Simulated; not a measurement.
**SnAs (Fm-3m): from the cell to its phonons**

Aim: the vibrations of SnAs (Fm-3m), their spectra, and whether the structure is stable.

Calculated with an electronic-structure code; DFT PBEsol, scalar-relativistic, plane waves, PAW.

The database entry behind the starting cell differs from later determinations by our own check (an axis about 0.7 % short against later determinations), so it need not match the best structure at ambient conditions.

## Step 1: Starting point

It takes space group Fm-3m (No. 225, cubic). The conventional cell has a = 5.681 Å, b = 5.681 Å, c = 5.681 Å, α = 90.00°, β = 90.00°, γ = 90.00°. Nearest to Sn lie 6 As at 2.84 Å. Nearest to As lie 6 Sn at 2.84 Å. Farther neighbours are not listed.

## Step 2: Bringing the structure to rest

Harmonic phonons are second derivatives at a point where the forces vanish, and they are wanted at zero stress, so atoms and cell are relaxed first.

Input file input.yaml:

```yaml
crystal:
  lattice:
    - [0.0, 2.8405, 2.8405]
    - [2.8405, 0.0, 2.8405]
    - [2.8405, 2.8405, 0.0]
  atoms:
    - { symbol: Sn, position: [0.0, 0.0, 0.0] }
    - { symbol: As, position: [0.5, 0.5, 0.5] }
kpoints:
  mp_grid: { grid: [16, 16, 16] }
hamiltonian:
  xc: pbesol
scf:
  occupations: { method: gaussian, width: 0.1 }
output:
  forces: true
  stress: true
  eigenvalues: true
relax:
  adjacent_minimum: "off"
  f_tol: 0.005
  max_steps: 80
  cell: { stress_tol: 0.05 }
```

The run is started by

```
$ dft run input.yaml --threads 4 --pin off --max-ram 7168MiB --backend cpu --events-out ev --progress --plain --runs-dir out
```

Numbers of over 12 decimals in the logs are rounded to 6 here.

Output:

```text
Engine: dft, x86_64-unknown-linux-gnu
Pseudopotentials: kind: paw
Pseudopotential: Sn, paw, valence charge 14, recommended cutoff 420 eV (normal), Sn.paw
Pseudopotential: As, paw, valence charge 15, recommended cutoff 420 eV (normal), As.paw
Functional definition: PBEsol
  exchange = pbesol_x
  correlation = pbesol_c
Crystal: 2 atoms, lattice volume = 45.837 Å³
Basis set: ecut = 420 eV, 893 PW (Γ), exchange–correlation on 54×54×54 points (8 copies of the dense FFT grid, shifted against one another)
Bands: 19, of which v1, the nominal top of the filled ones, is band 15 counted from 1 (14 counted from 0)
Symmetry: 48 space group operations
Space group: Fm-3m (ITA 225), of the structure as read, at distance tolerance 3.6e-5 Å
k-points: 145 of 4096
Non-local potential: Sn, projectors of the file, l = 0: 2, l = 1: 2, l = 2: 2, l = 3: 2
Non-local potential: As, projectors of the file, l = 0: 2, l = 1: 2, l = 2: 3, l = 3: 1
PAW form: soft (Blöchl's): semilocal exchange-correlation on the pseudo side does not see the compensation charge
PAW frozen core: Sn, regenerated for the run's functional, and the local potential with it (the file was generated under x = pbe(κ = 0.804, μ = 0.219515), c = pbe(β = 0.066725))
PAW frozen core: As, regenerated for the run's functional, and the local potential with it (the file was generated under x = pbe(κ = 0.804, μ = 0.219515), c = pbe(β = 0.066725))
PAW one-centre angular grid: Sn, 590 points (default); XC on 64 Gauss nodes
PAW one-centre angular grid: As, 590 points (default); XC on 64 Gauss nodes
Initial density: superposition of atomic densities (neutral atoms: chi_scale 0, normalization atom), corrected by the library's trained network
Initial wavefunctions: pseudopotential atomic-orbital guess
Functional: x = pbesol(κ = 0.804, μ = 0.123457), c = pbesol(β = 0.046)
SCF iter   1: F=—  HF=-10762.979554 eV  |F-HF|=—  |Δ(HF+E_count)|=         —  Δρ=3.04e-3  dr2=6.01e-3  ethr=1.77e-3  ⟨swp⟩=5.5  Hψ=13142  notcnv=0
preconditioner: auto → none  [insulator: Δε(μ)=0.141 eV  Ē_g=18.399 eV  σ=0.100 eV  W_gap=0.51  n_scr=14 (ndim 8)  ℏωp=23.9 eV  f_vac=0.000  D(μ)=0.80/eV (n_scr^D=0)  ε∞_Penn≈2.7]
SCF iter   2: F=—  HF=-10762.976244 eV  |F-HF|=—  |Δ(HF+E_count)|=   3.31e-3  Δρ=1.08e-3  dr2=4.11e-4  ethr=2.07e-5  ⟨swp⟩=2.9  Hψ=5430  notcnv=0
SCF iter   3: F=—  HF=-10762.976101 eV  |F-HF|=—  |Δ(HF+E_count)|=   1.43e-4  Δρ=3.86e-4  dr2=6.96e-5  ethr=1.42e-6  ⟨swp⟩=2.0  Hψ=4732  notcnv=0
SCF iter   4: F=—  HF=-10762.976105 eV  |F-HF|=—  |Δ(HF+E_count)|=   3.74e-6  Δρ=1.47e-4  dr2=5.17e-6  ethr=2.40e-7  ⟨swp⟩=2.0  Hψ=3135  notcnv=0
SCF iter   5: F=—  HF=-10762.976108 eV  |F-HF|=—  |Δ(HF+E_count)|=   2.63e-6  Δρ=2.29e-5  dr2=1.59e-7  ethr=1.78e-8  ⟨swp⟩=2.0  Hψ=3926  notcnv=0
SCF iter   6: F=-10762.976108 eV  HF=-10762.976108 eV  |F-HF|=1.42e-9  |Δ(HF+E_count)|=   8.45e-8  Δρ=3.04e-6  dr2=2.46e-9  ethr=3.45e-10  ⟨swp⟩=5.9  Hψ=12215  notcnv=0
SCF 1 converged in 6 iterations: F = -10762.976108 eV  dr2 = 2.46e-9
  greatest PAW one-centre occupation: 0.999 electrons in one spin orbital (limit 2), on the As atom at site 1 (counted from 0), in its partial waves of l = 2
relax step   1: F+E_penalty+E_count = -10762.97610767 eV  Δ(F+E_penalty+E_count) = +0.000e0 eV  max|allowed force component| = 2.498e-30 eV/Å  Δτ_max = 0.0000 Å  P = +1.289 GPa  Ω = 45.837 Å³  (6 SCF iters, dr2 threshold 1.00e-7 eV, accepted)
Crystal: 2 atoms, lattice volume = 47.407 Å³
Basis set: ecut = 420 eV, 941 PW (Γ), exchange–correlation on 54×54×54 points (8 copies of the dense FFT grid, shifted against one another)
Initial density: handed on by an earlier stage of this run
Initial wavefunctions: those handed on with the density
iter 1 solved again at ethr=1.57e-6 eV; its pass at ethr=3.10e-3 eV (dr2=4.57e-4 eV) is discarded
SCF iter   1: F=—  HF=-10762.975860 eV  |F-HF|=—  |Δ(HF+E_count)|=         —  Δρ=9.19e-4  dr2=4.54e-4  ethr=1.57e-6  ⟨swp⟩=2.1  Hψ=16496  notcnv=0
preconditioner: auto → Kerker (q_TF=auto, 2.514 Å⁻¹)  [metal: Δε(μ)=0.121 eV  Ē_g=18.258 eV  σ=0.100 eV  W_gap=0.49  n_scr=14 (ndim 8)  ℏωp=23.5 eV  f_vac=0.000  D(μ)=0.81/eV (n_scr^D=0)]
SCF iter   2: F=—  HF=-10762.975850 eV  |F-HF|=—  |Δ(HF+E_count)|=   1.02e-5  Δρ=6.15e-4  dr2=2.04e-4  ethr=1.57e-6  ⟨swp⟩=1.0  Hψ=2755  notcnv=0
SCF iter   3: F=—  HF=-10762.975858 eV  |F-HF|=—  |Δ(HF+E_count)|=   8.57e-6  Δρ=1.48e-4  dr2=1.49e-5  ethr=7.04e-7  ⟨swp⟩=2.0  Hψ=4843  notcnv=0
SCF iter   4: F=—  HF=-10762.975856 eV  |F-HF|=—  |Δ(HF+E_count)|=   2.66e-6  Δρ=8.05e-5  dr2=3.92e-6  ethr=5.12e-8  ⟨swp⟩=2.0  Hψ=4856  notcnv=0
SCF iter   5: F=-10762.975857 eV  HF=-10762.975857 eV  |F-HF|=8.51e-9  |Δ(HF+E_count)|=   1.16e-6  Δρ=1.60e-5  dr2=1.45e-7  ethr=6.90e-10  ⟨swp⟩=3.8  Hψ=10876  notcnv=0
SCF 2 converged in 5 iterations: F = -10762.975857 eV  dr2 = 1.45e-7
relax step   2: F+E_penalty+E_count = -10762.97585686 eV  Δ(F+E_penalty+E_count) = +2.508e-4 eV  max|allowed force component| = 1.118e-30 eV/Å  Δτ_max = 0.0000 Å  P = -1.182 GPa  Ω = 47.407 Å³  energy of the carried Pulay correction = -3.945e-4 eV  (5 SCF iters, dr2 threshold 2.00e-7 eV, accepted)
Crystal: 2 atoms, lattice volume = 46.642 Å³
iter 1 solved again at ethr=3.41e-7 eV; its pass at ethr=3.10e-3 eV (dr2=9.90e-5 eV) is discarded
SCF iter   1: F=—  HF=-10762.978999 eV  |F-HF|=—  |Δ(HF+E_count)|=         —  Δρ=4.39e-4  dr2=9.87e-5  ethr=3.41e-7  ⟨swp⟩=2.7  Hψ=16762  notcnv=0
preconditioner: auto → Kerker (q_TF=auto, 2.521 Å⁻¹)  [metal: Δε(μ)=0.126 eV  Ē_g=18.333 eV  σ=0.100 eV  W_gap=0.50  n_scr=14 (ndim 8)  ℏωp=23.7 eV  f_vac=0.000  D(μ)=0.80/eV (n_scr^D=0)]
SCF iter   2: F=—  HF=-10762.978996 eV  |F-HF|=—  |Δ(HF+E_count)|=   2.86e-6  Δρ=2.92e-4  dr2=4.37e-5  ethr=3.40e-7  ⟨swp⟩=1.0  Hψ=2755  notcnv=0
SCF iter   3: F=—  HF=-10762.978997 eV  |F-HF|=—  |Δ(HF+E_count)|=   8.85e-7  Δρ=6.98e-5  dr2=3.24e-6  ethr=1.51e-7  ⟨swp⟩=2.0  Hψ=4827  notcnv=0
SCF iter   4: F=—  HF=-10762.978996 eV  |F-HF|=—  |Δ(HF+E_count)|=   8.76e-7  Δρ=3.71e-5  dr2=8.08e-7  ethr=1.12e-8  ⟨swp⟩=2.0  Hψ=4857  notcnv=0
SCF iter   5: F=-10762.978996 eV  HF=-10762.978996 eV  |F-HF|=1.47e-9  |Δ(HF+E_count)|=   2.31e-7  Δρ=7.55e-6  dr2=3.05e-8  ethr=6.90e-10  ⟨swp⟩=3.1  Hψ=9342  notcnv=0
SCF 3 converged in 5 iterations: F = -10762.978996 eV  dr2 = 3.05e-8
relax step   3: F+E_penalty+E_count = -10762.97899589 eV  Δ(F+E_penalty+E_count) = -3.139e-3 eV  max|allowed force component| = 1.841e-30 eV/Å  Δτ_max = 0.0000 Å  P = -0.037 GPa  Ω = 46.642 Å³  energy of the carried Pulay correction = -2.042e-4 eV  (5 SCF iters, dr2 threshold 2.00e-7 eV, accepted)
Basis set: ecut = 420 eV, 941 PW (Γ), exchange–correlation on 60×60×60 points (8 copies of the dense FFT grid, shifted against one another)
Initial wavefunctions: pseudopotential atomic-orbital guess (no wavefunctions were taken with the density)
iter 1 solved again at ethr=1.92e-7 eV; its pass at ethr=3.10e-3 eV (dr2=5.58e-5 eV) is discarded
SCF iter   1: F=—  HF=-10762.979205 eV  |F-HF|=—  |Δ(HF+E_count)|=         —  Δρ=2.15e-5  dr2=5.50e-8  ethr=1.92e-7  ⟨swp⟩=2.6  Hψ=19436  notcnv=0
preconditioner: auto → none  [insulator: Δε(μ)=0.127 eV  Ē_g=18.334 eV  σ=0.100 eV  W_gap=0.50  n_scr=14 (ndim 8)  ℏωp=23.7 eV  f_vac=0.000  D(μ)=0.80/eV (n_scr^D=0)  ε∞_Penn≈2.7]
SCF iter   2: F=—  HF=-10762.979205 eV  |F-HF|=—  |Δ(HF+E_count)|=   7.07e-7  Δρ=1.07e-5  dr2=1.51e-8  ethr=1.89e-10  ⟨swp⟩=2.1  Hψ=4871  notcnv=0
SCF iter   3: F=—  HF=-10762.979205 eV  |F-HF|=—  |Δ(HF+E_count)|=   3.80e-8  Δρ=2.62e-6  dr2=1.50e-9  ethr=5.20e-11  ⟨swp⟩=2.0  Hψ=3412  notcnv=0
SCF iter   4: F=—  HF=-10762.979205 eV  |F-HF|=—  |Δ(HF+E_count)|=   1.89e-9  Δρ=6.97e-7  dr2=1.04e-10  ethr=5.16e-12  ⟨swp⟩=2.0  Hψ=4862  notcnv=0
SCF iter   5: F=-10762.979205 eV  HF=-10762.979205 eV  |F-HF|=7.28e-12  |Δ(HF+E_count)|=  1.62e-10  Δρ=2.37e-7  dr2=1.16e-11  ethr=1.00e-12  ⟨swp⟩=6.2  Hψ=11902  notcnv=0
SCF 4 converged in 5 iterations: F = -10762.979205 eV  dr2 = 1.16e-11
relax step   4: F+E_penalty+E_count = -10762.97920526 eV  Δ(F+E_penalty+E_count) = -2.094e-4 eV  max|allowed force component| = 1.052e-30 eV/Å  Δτ_max = 0.0000 Å  P = -0.038 GPa  Ω = 46.642 Å³  stress off target by 3.84e-2 GPa  SCF on the basis re-selected at this cell (its energy is not comparable with the rows above)  (5 SCF iters)
basis re-selected at this cell: Δ(F+E_penalty+E_count) = -2.094e-4 eV, ΔP = -0.001 GPa vs the last step (what re-selecting the basis moved, of the pressure what is left beyond the Pulay correction that the steps carried, after the strain that the cell walked since its last selection, with what the two solves' SCF thresholds leave and, on support functions, any second-order correction that the steps lacked; it is no measure of the basis error at this ecutwfc). The dense FFT grid was sized anew with the basis: this SCF ran on 30×30×30 points, the steps before it on 27×27×27, so part of this shift can come from that change (see relax.cell in the input reference). [rest of the remark cut]
SCF converged after 5 iterations
Free energy (F): -10762.979205 eV
Harris-Foulkes:  -10762.979205 eV  (|F-HF|=7.28e-12)
Internal energy: -10762.975185 eV  (E = F + TS)
E sigma→0 (E₀):  -10762.977195 eV
Entropy (-TS):   -0.004020 eV (-2.010 meV/atom)
Fermi energy:    10.952384 eV
--- Per-component energies (eV) ---
  E_band       = -299.236698
  E_kinetic    = 290.522426
  E_local      = -2470.691833  (includes V_loc(G=0)·N_el)
  E_nonlocal   = -698.789908
  E_hartree    = 1439.960873
  E_xc         = -458.405849
  E_vxc        = -176.777023  (∫ρ·V_xc dr)
  E_paw        = -5858.021415  (= ΣΔE_a)
  E_vpaw       = -123.422132  (= ΣTr[D̂ρ^β])
  E_aug_tail   = 0.000009  (compensation charges beyond the density's cutoff)
  E_ewald      = -3008.800756
  E_core_change = 1.251268  (= ΣΔE_core)
  E_smearing   = -0.004020  (= −TS)
  E_closure    = 0.000000  (closes the sum)
  Σ components = -10762.979205   (vs F -10762.979205, Δ=0.00e0)
--- Forces (eV/Å), atoms counted from 1 ---
  atom   1  Sn    -0.00000000    -0.00000000    -0.00000000
  atom   2  As     0.00000000    -0.00000000    -0.00000000
  max |Σ_I F_I| component: 2.10e-30 eV/Å
--- Stress (GPa, compression-positive) ---
       -0.038366      -0.000000      -0.000000
       -0.000000      -0.038366       0.000000
       -0.000000      -0.000000      -0.038366
  P = ⅓ Tr σ = -0.0384 GPa (-0.384 kbar)
--- Band table (eV; the first three rows and the last of 145) ---
  k-point 0: bands = [... 11 lower, 8.3635, 9.9246, 9.9246, 9.9246, 16.5113, 16.5113, 16.5113, 17.0309]
  k-point 1: bands = [... 11 lower, 7.9052, 9.9294, 9.9294, 10.2917, 16.1481, 16.1733, 16.1733, 17.0558]
  k-point 2: bands = [... 11 lower, 7.0336, 9.9462, 9.9462, 10.8813, 15.4858, 15.4858, 15.5355, 17.0342]
  k-point 144: bands = [... 11 lower, 3.9328, 6.1522, 6.1522, 11.9349, 13.1913, 16.9764, 16.9764, 19.8892]
--- Relaxed structure (3 steps of the walk, 3 accepted, 1 SCFs on fresh bases) ---
  F+E_penalty+E_count = -10762.97920526 eV   max|allowed force component| = 1.052e-30 eV/Å   (the final SCF, on the basis selected at the relaxed cell)
  cell:  # Å, volume = 46.6425 Å³
    - [0, 2.857046, 2.857046]
    - [2.857046, 0, 2.857046]
    - [2.857046, 2.857046, 0]
  atoms:
    - { symbol: Sn, position: [0, 0, 0] }
    - { symbol: As, position: [0.5, 0.5, 0.5] }
```

Wall time 5.3 s (4 threads of Intel Xeon Platinum 8488C (Sapphire Rapids), shared host); peak memory 0.53 GiB; 19 s of CPU time.

The steps of the relaxation:

| step | energy less that of the first step (eV) | largest force component (eV/Å) | pressure (GPa) | volume (Å³) |
| --- | --- | --- | --- | --- |
| 1 | 0.0000 | 0.0000 | 1.29 | 45.84 |
| 2 | 0.0003 | 0.0000 | -1.18 | 47.41 |
| 3 | -0.0029 | 0.0000 | -0.04 | 46.64 |
| 4* | -0.0031 | 0.0000 | -0.04 | 46.64 |

Relaxation steps marked * repeat the geometry before them on a plane-wave basis chosen anew for their cell, so energy and pressure can jump there.

The run keeps the 48 symmetry operations that it works with, so distortions that break them were not tested.

| conventional cell, symmetrised | before | after | change |
| --- | --- | --- | --- |
| a (Å) | 5.681 | 5.714 | +0.6 % |
| b (Å) | 5.681 | 5.714 | +0.6 % |
| c (Å) | 5.681 | 5.714 | +0.6 % |
| volume (Å³/atom) | 22.92 | 23.32 | +1.8 % |

Final coordinates:

```xyz
2
Lattice="0.0000 2.8570 2.8570 2.8570 0.0000 2.8570 2.8570 2.8570 0.0000" Properties=species:S:1:pos:R:3 pbc="T T T"
Sn    0.0000    0.0000    0.0000
As    2.8570    2.8570    2.8570
```

This step gave:

| Property | Result |
| --- | --- |
| pressure | -0.03837 GPa |
| volume per atom | 23.32 Å³ |
| gap on the k-mesh | 0 eV |

In this step the volume went from 22.92 to 23.32 Å³/atom.

## Step 3: Relaxing to small forces for the phonons

Phonons need a cell at rest on their own settings, so the relaxation is repeated with tight tolerances on forces and stress, using the mesh and the filling of the phonon run that follows.

input.yaml, the sections that differ from step 2:

```yaml
crystal:
  lattice:
    - [0.0, 2.8570457594, 2.8570457594]
    - [2.8570457594, 0.0, 2.8570457594]
    - [2.8570457594, 2.8570457594, 0.0]
  atoms:
    - { symbol: Sn, position: [0.0, 0.0, 0.0] }
    - { symbol: As, position: [0.5, 0.5, 0.5] }
scf:
  occupations: { method: methfessel_paxton, width: 0.2 }
relax:
  adjacent_minimum: "off"
  f_tol: 0.001
  max_steps: 60
  cell: { stress_tol: 0.01 }
# kpoints, hamiltonian, output: as in step 2
```

Output:

```text
[...]
Crystal: 2 atoms, lattice volume = 46.642 Å³
Basis set: ecut = 420 eV, 941 PW (Γ), exchange–correlation on 60×60×60 points (8 copies of the dense FFT grid, shifted against one another)
Bands: 19, of which v1, the nominal top of the filled ones, is band 15 counted from 1 (14 counted from 0)
Symmetry: 48 space group operations
[...]
k-points: 145 of 4096
[...]
k-point 144: bands = [... 11 lower, 3.9415, 6.1590, 6.1590, 11.9470, 13.2034, 16.9876, 16.9876, 19.9054]
--- Relaxed structure (3 steps of the walk, 3 accepted, 1 SCFs on fresh bases) ---
[...]
cell:  # Å, volume = 46.6114 Å³
    - [0, 2.856412, 2.856412]
    - [2.856412, 0, 2.856412]
    - [2.856412, 2.856412, 0]
  atoms:
    - { symbol: Sn, position: [0, 0, 0] }
    - { symbol: As, position: [0.5, 0.5, 0.5] }
[key lines of the parts left out:]
SCF converged after 6 iterations
Free energy (F): -10762.977504 eV
Fermi energy:    10.972074 eV
P = ⅓ Tr σ = 0.0001 GPa (0.001 kbar)
```

Wall time 6.8 s (4 threads); peak memory 0.51 GiB; 21 s of CPU time.

Little changed from the start: no atom moved by 0.005 Å and no cell edge by 0.1 %.

Numbers from this step:

```yaml
pressure: 1.06e-4 GPa
volume_per_atom: 23.31 Å³
```

The forces vanish by symmetry and the pressure is 0.000 GPa, within the tolerances set. The cell now holds 23.31 Å³/atom.

## Step 4: Zone-centre response

The zone centre comes first: it holds the modes that light can see, as far as symmetry allows. No field response is asked, since the mesh shows no gap.

input.yaml, the sections that differ from step 3:

```yaml
crystal:
  lattice:
    - [0.0, 2.8564116226, 2.8564116226]
    - [2.8564116226, 0.0, 2.8564116226]
    - [2.8564116226, 2.8564116226, 0.0]
  atoms:
    - { symbol: Sn, position: [0.0, 0.0, 0.0] }
    - { symbol: As, position: [0.5, 0.5, 0.5] }
output:
  eigenvalues: true
phonons:
  method: dfpt
# kpoints, hamiltonian, scf: as in step 3
# relax: removed
```

Output:

```text
[...]
Crystal: 2 atoms, lattice volume = 46.611 Å³
Basis set: ecut = 420 eV, 941 PW (Γ), exchange–correlation on 60×60×60 points (8 copies of the dense FFT grid, shifted against one another)
Bands: 19, of which v1, the nominal top of the filled ones, is band 15 counted from 1 (14 counted from 0)
Symmetry: 48 space group operations
k-points: 349 of 4096 (irreducible under 8 space group operations, time reversal used)
[...]
SCF iter   1: F=—  HF=-10762.981141 eV  |F-HF|=—  |Δ(HF+E_count)|=         —  Δρ=3.05e-3  dr2=6.38e-3  ethr=1.77e-3  ⟨swp⟩=5.1  Hψ=30322  notcnv=0
[...]
SCF iter  10: F=-10762.977504 eV  HF=-10762.977504 eV  |F-HF|=0.00e0  |Δ(HF+E_count)|=  3.20e-10  S|Δr|=    0.00e0  Δρ=7.68e-8  dr2=2.15e-12  ethr=1.00e-12  ⟨swp⟩=5.0  Hψ=32936  notcnv=0
SCF 1 converged in 10 iterations: F = -10762.977504 eV  dr2 = 2.15e-12
[...]
DFPT response loops at Γ: preconditioner auto → Kerker (q_TF=auto, 2.521 Å⁻¹) (partly filled bands, converged f_vac=0.000); β = 1.00, the filter's whole step (`scf.mixing.beta` (0.50) is not read by the response loops under this deck's `scf.mixing.preconditioner`; to damp them name `kerker` or `kerker_dos`, under which they read `scf.mixing.beta`, and type it under 1.00, their step now; both keys bind the ground state too); Broyden in place of MSR1
SCF converged after 10 iterations
[...]
Free energy (F): -10762.977504 eV
[...]
Internal energy: -10762.977397 eV  (E = F + TS)
E sigma→0 (E₀):  -10762.977477 eV
Entropy (-TS):   -0.000107 eV (-0.053 meV/atom)
Fermi energy:    10.972074 eV
[...]
--- Band table (eV; the first three rows and the last of 349) ---
  k-point 0: bands = [... 11 lower, 8.3789, 9.9344, 9.9344, 9.9344, 16.5249, 16.5249, 16.5249, 17.0414]
  k-point 1: bands = [... 11 lower, 7.9190, 9.9392, 9.9392, 10.3030, 16.1609, 16.1865, 16.1865, 17.0670]
  k-point 2: bands = [... 11 lower, 7.0457, 9.9559, 9.9559, 10.8938, 15.4984, 15.4984, 15.5480, 17.0453]
  k-point 348: bands = [... 11 lower, 3.9415, 6.1590, 6.1590, 11.9470, 13.2034, 16.9876, 16.9876, 19.9054]
--- Phonons (Γ-DFPT): 2 representative perturbations + reference, on 349 of 4096 k-points (Σ response iterations 6) ---
  k mesh reduced under 8 symmetry operations, with k and −k counted as one. Each operation leaves every solved perturbation unchanged. A smaller set is not used because it would not reduce the number of displacements times k-points to solve
  ASR residual: 1.084e-4 → 0.000e0 eV/Å²; symmetrization residual: 1.244e-5 eV/Å²
  ASR residual per site (eV/Å²): 1.08e-4 3.65e-5
  Γ frequencies (cm⁻¹): 0.00 0.00 0.00 97.55 97.55 97.55
  non-analytic LO–TO correction: not included (Born effective charges unavailable; polar crystals: no LO–TO splitting at Γ)
```

Wall time 19 s (4 threads); peak memory 1.2 GiB.

The column dr2 measures how far the density is from self-consistency, as an energy; F and HF (Harris–Foulkes) agree once it is small.

This step gave:

| Quantity | Value |
| --- | --- |
| sum-rule residual before enforcement | 1.08e-4 eV/Å² |
| point group | m-3m |
| highest optical mode at the zone centre (no LO-TO term) | 97.55 cm⁻¹ |
| lowest optical zone-centre mode | 97.55 cm⁻¹ |

Patterns of degenerate modes are one choice out of their space. Modes at Γ, with each element's share of the kinetic energy:

| mode | frequency (cm⁻¹) | symmetry | Sn % | As % |
| --- | --- | --- | --- | --- |
| 1 | 0.0 | acoustic | 61 | 39 |
| 2 | 0.0 | acoustic | 61 | 39 |
| 3 | 0.0 | acoustic | 61 | 39 |
| 4 | 97.5 | T1u | 39 | 61 |
| 5 | 97.5 | T1u | 39 | 61 |
| 6 | 97.5 | T1u | 39 | 61 |

Displacements in mode 6 (97.5 cm⁻¹), the largest set to 1:
```
Sn1  0.00  0.00 -0.63
As2  0.00  0.00  1.00
```

Before it was imposed, the acoustic sum rule was missed by 1.1e-4 eV/Å². Small misses are needed for a sound result but don't prove that mesh and cutoff are converged. The lowest optical mode is real, 97.5 cm⁻¹.

(Continued in part 2 of 2.)

[Logs are printed without paths, hosts, clocks, repeated set-up lines and the standing remarks that a program may print on its own settings, such as how far it seeks lower states.]

[Hosts, paths, dates, database ids (printed as entryN), source tags and the programs' standing remarks are cut or masked in the printed files.]
